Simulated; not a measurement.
# How well the gap of WS2 (Tungstenite) can be computed

Aim: a best estimate of the quasiparticle gap of WS2 (Tungstenite), with each correction and its cost laid out.

Method: density functionals, hybrids, G0W0, plane waves, PAW.

The database entry behind the starting cell differs from later determinations by our own check (an axis about 1.4 % long against later determinations), so it need not match the best structure at ambient conditions.

### Step 1. The starting structure

Symmetry: P6_3/mmc, No. 194, hexagonal system. The conventional cell has a = 3.180 Å, b = 3.180 Å, c = 12.500 Å, α = 90.00°, β = 90.00°, γ = 120.00°. Nearest to W lie 6 S at 2.41 Å. Nearest to S lie 3 W at 2.41 Å. Farther neighbours and most contacts between anions are not listed.

The cell and positions come from the Crystallography Open Database and are kept as given unless a step says otherwise. Spin-orbit coupling is left out unless a step names it. The default PAW set here is soft_2. Its files were made with PBE.

### Step 2. PBE bands

The cheap functional maps the bands first; the places of the edges decide which points the dearer methods must see.

This step: DFT, PBE, plane waves, PAW.

The input, input.yaml:

```yaml
crystal:
  lattice:
    - [3.18, 0.0, 0.0]
    - [-1.59, 2.753960784, 0.0]
    - [0.0, 0.0, 12.5]
  atoms:
    - { symbol: W, position: [0.3333333333, 0.6666666667, 0.25] }
    - { symbol: W, position: [0.6666666667, 0.3333333333, 0.75] }
    - { symbol: S, position: [0.3333333333, 0.6666666667, 0.625] }
    - { symbol: S, position: [0.6666666667, 0.3333333333, 0.125] }
    - { symbol: S, position: [0.3333333333, 0.6666666667, 0.875] }
    - { symbol: S, position: [0.6666666667, 0.3333333333, 0.375] }
kpoints:
  mp_grid: { grid: [12, 12, 2] }
  band_path:
    path:
      - [[0.0, 0.0, 0.0], [0.5, 0.0, 0.0], [0.33333333, 0.33333333, 0.0], [0.0, 0.0, 0.0], [0.0, 0.0, 0.5], [0.5, 0.0, 0.5], [0.33333333, 0.33333333, 0.5], [0.0, 0.0, 0.5]]
      - [[0.5, 0.0, 0.5], [0.5, 0.0, 0.0]]
      - [[0.33333333, 0.33333333, 0.5], [0.33333333, 0.33333333, 0.0]]
    npoints: 10
hamiltonian:
  xc: pbe
scf:
  occupations: { method: fermi_dirac, width: 0.02 }
  n_extra_bands: 6
output:
  eigenvalues: true
  forces: true
  stress: true
  write_density: true
  write_potential: true
  elf: true
  volumetric_format: npy
```

Started as:

```
> dft run input.yaml --threads 3 --pin off --max-ram 64512MiB --backend cuda --events-out ev --progress --plain --runs-dir out --devices 1 --max-vram 24GiB  # rebuilt from the run's record
```

Numbers of over 12 decimals in the logs are rounded to 6 here.

What it wrote:

```text
scf.n_extra_bands = 6 over 26 filled bands (N_el = 52.0): the run solves 32 bands
GPUs: using 1 of 1 available (devices: 1).
Engine: dft, x86_64-unknown-linux-gnu
Pseudopotentials: kind: paw
Pseudopotential: W, paw, valence charge 14, recommended cutoff 420 eV (normal), W.paw
Pseudopotential: S, paw, valence charge 6, recommended cutoff 420 eV (normal), S.paw
Functional definition: PBE
  parameter kappa = 0.804
  parameter beta = 0.066725
  exchange = pbe_x(kappa = kappa, mu = beta*pi^2/3)
  correlation = pbe_c(beta = beta)
device memory: the entry about to start is reckoned to put 2.7 GiB on a device that reports 65.2 GiB free (of which the cap on the GPU budget leaves the run 24.0 GiB)
GPU FFT provider: cuFFT
GPU libraries: cuBLAS 13.8.2, cuFFT 12.4.0, cuSOLVER 12.3.4
Crystal: 6 atoms, lattice volume = 109.470 Å³
Basis set: ecut = 420 eV, 2129 PW (Γ), exchange–correlation on 48×48×180 points (8 copies of the dense FFT grid, shifted against one another)
Bands: 32, of which v1, the nominal top of the filled ones, is band 26 counted from 1 (25 counted from 0)
Symmetry: 24 space group operations
Space group: P63/mmc (ITA 194), of the structure as read, at distance tolerance 4.8e-5 Å
k-points: 38 of 288
Non-local potential: W, projectors of the file, l = 0: 3, l = 1: 2, l = 2: 2, l = 3: 1
Non-local potential: S, projectors of the file, l = 0: 2, l = 1: 2, l = 2: 2
PAW form: soft (Blöchl's): semilocal exchange-correlation on the pseudo side does not see the compensation charge
PAW one-centre angular grid: W, 590 points (default); XC on 64 Gauss nodes
PAW one-centre angular grid: S, 110 points (default); XC on 64 Gauss nodes
Initial density: superposition of atomic densities (neutral atoms: chi_scale 0, normalization atom), corrected by the library's trained network
Initial wavefunctions: pseudopotential atomic-orbital guess
GPU buffer pool allocated for 51840 grid points (all kernels)
GPU transforms: local potential and band sums: pruned to the plane-wave sphere, on 24×24×90
Functional: x = pbe(κ = 0.804, μ = 0.219515), c = pbe(β = 0.066725)
SCF iter   1: F=—  HF=-24382.790659 eV  |F-HF|=—  |Δ(HF+E_count)|=         —  Δρ=5.08e-3  dr2=1.58e-2  ethr=1.77e-3  ⟨swp⟩=6.8  Hψ=5856  notcnv=0
preconditioner: auto → Resta (q_TF=auto, 2.410 Å⁻¹)  ε∞=7.5  [insulator: Δε(μ)=1.041 eV  Ē_g=8.375 eV  σ=0.020 eV  W_gap=1.00  n_scr=26 (ndim 8)  ℏωp=21.3 eV  f_vac=0.025  D(μ)=0.00/eV (n_scr^D=0)  ε∞_Penn≈7.5]
SCF iter   2: F=—  HF=-24382.795210 eV  |F-HF|=—  |Δ(HF+E_count)|=   4.55e-3  Δρ=2.71e-3  dr2=2.08e-3  ethr=3.05e-5  ⟨swp⟩=2.7  Hψ=2146  notcnv=0  defer=19
SCF iter   3: F=—  HF=-24382.799007 eV  |F-HF|=—  |Δ(HF+E_count)|=   3.80e-3  Δρ=1.18e-3  dr2=4.41e-4  ethr=3.99e-6  ⟨swp⟩=2.0  Hψ=1903  notcnv=0  defer=19
SCF iter   4: F=—  HF=-24382.799968 eV  |F-HF|=—  |Δ(HF+E_count)|=   9.61e-4  Δρ=6.46e-5  dr2=5.57e-6  ethr=8.48e-7  ⟨swp⟩=2.0  Hψ=1957  notcnv=0  defer=19
SCF iter   5: F=—  HF=-24382.800044 eV  |F-HF|=—  |Δ(HF+E_count)|=   7.58e-5  Δρ=1.40e-5  dr2=2.54e-7  ethr=1.07e-8  ⟨swp⟩=2.0  Hψ=1981  notcnv=0  defer=19
SCF iter   6: F=-24382.800044 eV  HF=-24382.800044 eV  |F-HF|=1.36e-8  |Δ(HF+E_count)|=   4.29e-8  Δρ=4.91e-6  dr2=3.31e-8  ethr=1.92e-10  ⟨swp⟩=11.9  Hψ=9269  notcnv=0
SCF 1 converged in 6 iterations: F = -24382.800044 eV  dr2 = 3.31e-8
[...]
device memory: the entry about to start is reckoned to put 4.1 GiB on a device that reports 65.2 GiB free (of which the cap on the GPU budget leaves the run 24.0 GiB)
NSCF: frozen V_eff on 93 k-points, pencils in batches of 32, up to order 144
SCF converged after 6 iterations
Free energy (F): -24382.800044 eV
Harris-Foulkes:  -24382.800044 eV  (|F-HF|=1.36e-8)
Internal energy: -24382.800044 eV  (E = F + TS)
E sigma→0 (E₀):  -24382.800044 eV
Fermi energy:    11.770600 eV
--- Per-component energies (eV) ---
  E_band       = -396.017835
  E_kinetic    = 1332.608774
  E_local      = -3640.450060  (includes V_loc(G=0)·N_el)
  E_nonlocal   = 114.706262
  E_hartree    = 1448.734663
  E_xc         = -924.382899
  E_vxc        = -830.174023  (∫ρ·V_xc dr)
  E_paw        = -19526.253548  (= ΣΔE_a)
  E_vpaw       = -270.179692  (= ΣTr[D̂ρ^β])
  E_aug_tail   = -0.000119  (compensation charges beyond the density's cutoff)
  E_ewald      = -3187.763116
  E_smearing   = -0.000000  (= −TS)
  E_closure    = -0.000000  (closes the sum)
  Σ components = -24382.800044   (vs F -24382.800044, Δ=0.00e0)
--- Forces (eV/Å), atoms counted from 1 ---
  atom   1  W      0.00000000     0.00000000     0.00000000
  atom   2  W      0.00000000    -0.00000000    -0.00000000
  atom   3  S     -0.00000000     0.00000000    -0.12938496
  atom   4  S     -0.00000000    -0.00000000    -0.12938496
  atom   5  S     -0.00000000     0.00000000     0.12938496
  atom   6  S     -0.00000000    -0.00000000     0.12938496
  max |Σ_I F_I| component: 6.94e-18 eV/Å
--- Stress (GPa, compression-positive) ---
        1.662283      -0.000000      -0.000000
        0.000000       1.662283      -0.000000
       -0.000000      -0.000000       3.507954
  P = ⅓ Tr σ = 2.2775 GPa (22.775 kbar)
--- Band table (eV; the first three rows and the last of 38) ---
  k-point 0: bands = [... 22 lower, 8.9992, 9.6947, 10.1737, 11.2656, 13.5107, 13.5107, 13.5185, 13.5185, ... 2 higher]
  k-point 1: bands = [... 22 lower, 8.9779, 8.9779, 10.9618, 10.9618, 13.5075, 13.5075, 13.5075, 13.5075, ... 2 higher]
  k-point 2: bands = [... 22 lower, 9.0316, 9.8655, 10.1766, 11.0492, 13.4090, 13.4104, 13.4680, 13.4953, ... 2 higher]
  k-point 37: bands = [... 22 lower, 8.2313, 8.2313, 10.6058, 10.6058, 12.4366, 12.4366, 13.9181, 13.9181, ... 2 higher]
```

Elapsed: 4.5 s, on 1 × NVIDIA H100 80GB HBM3 (shared by 3 runs) with 3 threads of AMD EPYC 7R13 (Zen 3), shared host; peak memory 1 GiB.

This step gave:

- pressure: 2.278 GPa
- filled bands: 26
- gap: 1.046 eV
- valence top at: Γ
- conduction bottom at: k = (0.167, 0.167, 0.000)
- least direct gap: 1.739 eV

The gap is indirect, with the least direct gap 0.69 eV higher.

The electronic bands at the labelled points (eV, zero at the top of the highest nominally filled band):

| point | band 23 | band 24 | band 25 | band 26 | band 27 | band 28 | band 29 | band 30 |
| --- | --- | --- | --- | --- | --- | --- | --- | --- |
| Γ | -2.27 | -1.57 | -1.09 | 0.00 | 2.25 | 2.25 | 2.25 | 2.25 |
| halfway | -2.57 | -1.87 | -1.56 | -1.44 | 1.39 | 1.83 | 2.01 | 2.27 |
| M | -2.02 | -1.85 | -1.67 | -1.51 | 2.20 | 2.24 | 2.56 | 2.77 |
| halfway | -2.92 | -2.60 | -1.20 | -0.99 | 1.85 | 1.93 | 2.78 | 2.83 |
| K | -2.91 | -2.91 | -0.74 | -0.57 | 1.17 | 1.17 | 2.19 | 3.26 |
| halfway | -2.10 | -1.83 | -1.53 | -1.49 | 1.05 | 1.79 | 2.03 | 2.16 |
| Γ | -2.27 | -1.57 | -1.09 | 0.00 | 2.25 | 2.25 | 2.25 | 2.25 |
| halfway | -2.27 | -2.08 | -0.70 | -0.07 | 2.24 | 2.24 | 2.25 | 2.25 |
| A | -2.29 | -2.29 | -0.30 | -0.30 | 2.24 | 2.24 | 2.24 | 2.24 |
| halfway | -2.30 | -2.30 | -1.47 | -1.47 | 1.77 | 1.77 | 1.91 | 1.91 |
| L | -1.94 | -1.94 | -1.58 | -1.58 | 2.22 | 2.22 | 2.68 | 2.68 |
| halfway | -2.81 | -2.81 | -1.09 | -1.09 | 1.89 | 1.89 | 2.82 | 2.82 |
| H | -3.03 | -3.03 | -0.66 | -0.66 | 1.17 | 1.17 | 2.65 | 2.65 |
| halfway | -2.01 | -2.01 | -1.51 | -1.51 | 1.40 | 1.40 | 2.15 | 2.15 |
| A | -2.29 | -2.29 | -0.30 | -0.30 | 2.24 | 2.24 | 2.24 | 2.24 |
| jump to L | -1.94 | -1.94 | -1.58 | -1.58 | 2.22 | 2.22 | 2.68 | 2.68 |
| halfway | -1.99 | -1.88 | -1.64 | -1.52 | 2.20 | 2.23 | 2.60 | 2.75 |
| M | -2.02 | -1.85 | -1.67 | -1.51 | 2.20 | 2.24 | 2.56 | 2.77 |
| jump to H | -3.03 | -3.03 | -0.66 | -0.66 | 1.17 | 1.17 | 2.65 | 2.65 |
| halfway | -2.96 | -2.96 | -0.71 | -0.60 | 1.17 | 1.17 | 2.32 | 3.06 |
| K | -2.91 | -2.91 | -0.74 | -0.57 | 1.17 | 1.17 | 2.19 | 3.26 |

Electrostatic potential energy in the ac plane at fractional y = 0.333, with atoms of W and S within 0.2 Å of it. With pseudopotentials it is smooth inside the atoms' cores, unlike the true potential.

Values in eV, 24 rows by 16 columns, each cell a mean:
```
 15  15  15  15  15  15  15  15  16  16  16  16  16  16  16  15
 13  11  11  10  11  12  13  14  15  15  15  15  15  15  14  14
  9   6   3   3   4   7  10  12  13  14  14  14  14  13  13  11
  8   7   5   5   6   8   9   9   8   6   5   4   5   7   9   9
  6   9  10  10   9   7   3  -5 -16 -25 -28 -28 -26 -19  -9   1
  1   7  10  11   9   4  -8 -27 -38 -38 -38 -38 -38 -38 -33 -14
  3   8  10  11   9   5  -4 -20 -34 -37 -38 -38 -38 -36 -26  -9
  8   9   9   9   9   8   6   2  -4 -11 -15 -16 -13  -7   0   5
  8   6   3   2   4   7   9  11  11  11  10  10  11  11  11  10
 10   8   6   5   7   9  11  13  14  14  15  15  14  14  13  12
 14  13  13  13  13  14  14  15  15  15  16  16  15  15  15  14
 16  15  15  15  15  15  16  16  16  16  16  16  16  16  16  16
 15  15  16  16  15  15  15  14  13  13  12  12  12  13  14  15
 13  14  15  15  14  13  11   6  -3 -10 -14 -15 -12  -5   3  10
  9  12  14  14  13  10   4 -11 -26 -26 -20 -19 -24 -28 -17   0
  8  11  11  11  11   9   5  -7 -21 -27 -25 -24 -26 -24 -12   2
  6   5   3   3   4   5   7   6   4   0  -3  -4  -1   3   6   7
  1  -4  -8  -9  -6  -2   3   7   9  10  11  11  10  10   8   5
  3  -1  -5  -5  -3   1   4   7   9   9   9   9   9   9   8   6
  8   8   7   7   7   8   7   3  -5 -12 -16 -17 -14  -7   1   6
  8  11  12  12  12  10   3 -11 -26 -26 -20 -19 -24 -28 -17   0
 10  13  14  14  13  11   6  -6 -20 -25 -23 -23 -25 -23 -11   3
 14  15  15  15  15  14  13  10   7   2  -1  -2   1   5   9  12
 16  16  16  16  16  16  15  15  15  15  14  14  14  15  15  15
```
Columns run along a (3.2 Å; values clipped at the 3rd and 97th percentile), rows up along c (12.5 Å). Atoms in or near the plane, at fractional coordinates: W at (0.67, 0.75), S at (0.67, 0.12), S at (0.67, 0.38).

ELF in the ac plane at fractional y = 0.333, with atoms of W and S within 0.2 Å of it. It is the smooth field of the valence electrons, not physical close to the nuclei.

Ten even steps from '0' (0.02) to '9' (0.93), each cell a mean:
```
1233321000000000
6777764210000024
7788776432111246
6777775432222235
3455532245665432
2233213675224764
2234322466546753
4666653223444323
7777776532212246
7788776421001135
4667653100000012
0011100001111000
1000013578888753
6200147999999998
7411368874213788
6421368885324788
3111124667666765
2233322222222221
2222222334444432
4211246787667887
7421368873102688
7310268987556898
4100036899999987
0000001245665431
```
Columns run along a (3.2 Å), rows up along c (12.5 Å). Atoms in or near the plane, at fractional coordinates: W at (0.67, 0.75), S at (0.67, 0.12), S at (0.67, 0.38).

### Step 3. LDA

A second semilocal functional shows how much of the gap hangs on that choice alone.

This step: DFT, LDA, plane waves, PAW.

The input, input.yaml:

```yaml
crystal:
  lattice:
    - [3.18, 0.0, 0.0]
    - [-1.59, 2.753960784, 0.0]
    - [0.0, 0.0, 12.5]
  atoms:
    - { symbol: W, position: [0.3333333333, 0.6666666667, 0.25] }
    - { symbol: W, position: [0.6666666667, 0.3333333333, 0.75] }
    - { symbol: S, position: [0.3333333333, 0.6666666667, 0.625] }
    - { symbol: S, position: [0.6666666667, 0.3333333333, 0.125] }
    - { symbol: S, position: [0.3333333333, 0.6666666667, 0.875] }
    - { symbol: S, position: [0.6666666667, 0.3333333333, 0.375] }
kpoints:
  mp_grid: { grid: [12, 12, 2] }
  band_path:
    path:
      - [0.0, 0.0, 0.0]
      - [0.5, 0.0, 0.0]
      - [0.33333333, 0.33333333, 0.0]
      - [0.0, 0.0, 0.5]
      - [0.5, 0.0, 0.5]
      - [0.33333333, 0.33333333, 0.5]
      - [0.1666666667, 0.1666666667, 0.0]
    npoints: 1
hamiltonian:
  xc: lda
scf:
  occupations: { method: fixed }
  n_extra_bands: 6
output:
  eigenvalues: true
  forces: true
  stress: true
```

What it wrote:

```text
[...]
GPUs: using 1 of 1 available (devices: 1).
[...]
GPU FFT provider: cuFFT
GPU libraries: cuBLAS 13.8.2, cuFFT 12.4.0, cuSOLVER 12.3.4
Crystal: 6 atoms, lattice volume = 109.470 Å³
Basis set: ecut = 420 eV, 2129 PW (Γ)
Bands: 32, of which v1, the nominal top of the filled ones, is band 26 counted from 1 (25 counted from 0)
Symmetry: 24 space group operations
[...]
k-point 0: bands = [... 22 lower, 8.7349, 9.4767, 9.8470, 10.9940, 13.2210, 13.2210, 13.2288, 13.2288, ... 2 higher]
  k-point 1: bands = [... 22 lower, 8.7137, 8.7137, 10.6883, 10.6883, 13.2183, 13.2183, 13.2183, 13.2183, ... 2 higher]
  k-point 2: bands = [... 22 lower, 8.7722, 9.6520, 9.8557, 10.7768, 13.1044, 13.1195, 13.1642, 13.2207, ... 2 higher]
  k-point 37: bands = [... 22 lower, 7.9976, 7.9976, 10.3085, 10.3085, 12.1223, 12.1223, 13.5521, 13.5521, ... 2 higher]
[key lines of the parts left out:]
SCF converged after 7 iterations
Free energy (F): -23743.296064 eV
Fermi energy:    10.994046 eV
P = ⅓ Tr σ = -5.6235 GPa (-56.235 kbar)
```

Elapsed: 5.2 s, on 1 × NVIDIA H100 80GB HBM3 (shared by 3 runs) with 3 threads; peak memory 0.97 GiB; 3.4 s of CPU time.

Numbers from this step:

```yaml
pressure: -5.624 GPa
gap: 0.9696 eV
valence_top_at: Γ
conduction_bottom_at: k = (0.167, 0.167, 0.000)
least_direct_gap: 1.716 eV
```

The gap stands −0.08 eV against PBE.

### Step 4. PBE+SOC

The many-body steps leave out spin-orbit coupling, so its effect is taken from a two-component run, with twice the bands.

This step: DFT, PBE with spin-orbit coupling, plane waves, PAW.

input.yaml, as its differences from that of step 3:

```diff
@@ -25,6 +25,9 @@
 hamiltonian:
-  xc: lda
+  xc: pbe
 scf:
-  occupations: { method: fixed }
-  n_extra_bands: 6
+  occupations: { method: fermi_dirac, width: 0.02 }
+  n_extra_bands: 12
+magnetization:
+  noncollinear: true
+  spin_orbit: true
 output:
```

What it wrote:

```text
[...]
GPUs: using 1 of 1 available (devices: 1).
[...]
non-collinear run that drives no moment, with spin-orbit: no starting moment large enough to seed its density (crystal.atoms[].spin), no starting occupations that ask for one, no magnetisation constraint and no magnetic field, so the semilocal B_xc is pinned to zero
[...]
k-point 1: bands = [... 48 lower, 10.9816, 10.9816, 10.9816, 10.9816, 13.4376, 13.4376, 13.4376, 13.4376, ... 8 higher]
  k-point 2: bands = [... 48 lower, 10.2099, 10.2099, 11.0676, 11.0676, 13.2910, 13.2910, 13.3390, 13.3390, ... 8 higher]
  k-point 37: bands = [... 48 lower, 10.4026, 10.4026, 10.8283, 10.8283, 12.4035, 12.4035, 12.4325, 12.4325, ... 8 higher]
[key lines of the parts left out:]
SCF converged after 9 iterations
Magnetization: |M| = 0.0000 μB,  M = (+0.0000, +0.0000, +0.0000) μB
Free energy (F): -24432.011984 eV
Fermi energy:    11.765616 eV
P = ⅓ Tr σ = 2.2186 GPa (22.186 kbar)
```

It took 7.8 s on 1 × NVIDIA H100 80GB HBM3 (shared by 3 runs) with 3 threads; peak memory 1 GiB; 13 s of CPU time.

This step gave:

```
pressure             : 2.219 GPa
gap                  : 0.9964 eV
valence top at       : Γ
conduction bottom at : k = (0.167, 0.167, 0.000)
least direct gap     : 1.545 eV
```

The gap stands −0.05 eV against PBE.

### Step 5. r2SCAN

r2SCAN sits between gradient functionals and hybrids in what it does to gaps, at little more than semilocal cost.

This step: DFT, r2SCAN, plane waves, PAW.

input.yaml, as its differences from that of step 4:

```diff
@@ -25,9 +25,6 @@
 hamiltonian:
-  xc: pbe
+  xc: r2scan
 scf:
-  occupations: { method: fermi_dirac, width: 0.02 }
-  n_extra_bands: 12
-magnetization:
-  noncollinear: true
-  spin_orbit: true
+  occupations: { method: fixed }
+  n_extra_bands: 6
 output:
```

What it wrote:

```text
[...]
GPUs: using 1 of 1 available (devices: 1).
[...]
GPU FFT provider: cuFFT
GPU libraries: cuBLAS 13.8.2, cuFFT 12.4.0, cuSOLVER 12.3.4
Crystal: 6 atoms, lattice volume = 109.470 Å³
Basis set: ecut = 500 eV, 2775 PW (Γ), exchange–correlation on 96×96×384 points (64 copies of the dense FFT grid, shifted against one another)
[...]
k-point 0: bands = [... 22 lower, 8.7241, 9.4355, 10.0121, 11.1391, 13.5357, 13.5357, 13.5444, 13.5444, ... 2 higher]
  k-point 1: bands = [... 22 lower, 8.7018, 8.7018, 10.8138, 10.8138, 13.5313, 13.5313, 13.5313, 13.5313, ... 2 higher]
  k-point 2: bands = [... 22 lower, 8.7582, 9.6138, 10.0116, 10.9152, 13.4192, 13.4509, 13.4893, 13.5081, ... 2 higher]
  k-point 37: bands = [... 22 lower, 7.9244, 7.9244, 10.4338, 10.4338, 12.3871, 12.3871, 13.9480, 13.9480, ... 2 higher]
[key lines of the parts left out:]
SCF converged after 7 iterations
Free energy (F): -24423.285665 eV
Fermi energy:    11.139111 eV
P = ⅓ Tr σ = 0.2331 GPa (2.331 kbar)
```

It took 4.1 s on 1 × NVIDIA H100 80GB HBM3 (shared by 3 runs) with 3 threads; peak memory 1.1 GiB; 4.8 s of CPU time.

This step gave:

```
pressure             : 0.2331 GPa
gap                  : 1.154 eV
valence top at       : Γ
conduction bottom at : k = (0.167, 0.167, 0.000)
least direct gap     : 1.862 eV
```

The gap stands +0.11 eV against PBE.

### Step 6. HSE06

The screened hybrid is the usual rung above semilocal functionals: a quarter of exact exchange, cut off beyond a few ångström.

This step: DFT, HSE06, plane waves, PAW.

input.yaml, as its differences from that of step 5:

```diff
@@ -13,3 +13,3 @@
 kpoints:
-  mp_grid: { grid: [12, 12, 2] }
+  mp_grid: { grid: [6, 6, 2] }
   band_path:
@@ -25,3 +25,3 @@
 hamiltonian:
-  xc: r2scan
+  xc: hse06
 scf:
@@ -31,3 +31 @@
   eigenvalues: true
-  forces: true
-  stress: true
```

What it wrote:

```text
[...]
GPUs: using 1 of 1 available (devices: 1).
[...]
davidson cushion auto → on  (no smearing: the cushion is to keep the highest requested band from converging to the state above it; pin scf.eigensolver.cushion to override)
[...]
GPU FFT provider: cuFFT
GPU libraries: cuBLAS 13.8.2, cuFFT 12.4.0, cuSOLVER 12.3.4
Crystal: 6 atoms, lattice volume = 109.470 Å³
Basis set: ecut = 420 eV, 2129 PW (Γ)
[...]
Fermi energy:    10.936866 eV
[...]
--- Band table (eV; the first three rows and the last of 14) ---
  k-point 0: bands = [... 22 lower, 8.4101, 9.0526, 9.7502, 10.9369, 13.8776, 13.8776, 13.8864, 13.8864, ... 2 higher]
  k-point 1: bands = [... 22 lower, 8.3856, 8.3856, 10.5873, 10.5873, 13.8710, 13.8710, 13.8710, 13.8710, ... 2 higher]
  k-point 2: bands = [... 22 lower, 8.2808, 9.1472, 9.6303, 10.0433, 13.1020, 13.5460, 13.7367, 13.7606, ... 2 higher]
  k-point 13: bands = [... 22 lower, 7.4380, 7.4380, 10.2498, 10.2498, 12.5649, 12.5649, 14.3289, 14.3289, ... 2 higher]
[key lines of the parts left out:]
Free energy (F): -24386.871162 eV
```

Elapsed: 17 s, on 1 × NVIDIA H100 80GB HBM3 (shared by 3 runs) with 3 threads; peak memory 1.3 GiB.

This step gave:

```yaml
gap: 1.578 eV
valence_top_at: Γ
conduction_bottom_at: k = (0.167, 0.167, 0.000)
least_direct_gap: 2.218 eV
```

The gap stands +0.53 eV against PBE.

(Continued in part 2 of 3.)

[Paths, hosts, dates, memory and timing lines, banners, echoed tables and standing remarks are left out of the program output.]

[Logs are printed without paths, hosts, clocks, repeated set-up lines and the standing remarks that a program may print on its own settings, such as how far it seeks lower states.]

[Runs of the session that timed out or met a known fault of the program may be left out.]

[Cells called generated may have been cut or substituted from an entry of the Crystallography Open Database or the Materials Project.]

[Hosts, paths, dates, database ids (printed as entryN), source tags and the programs' standing remarks are cut or masked in the printed files.]
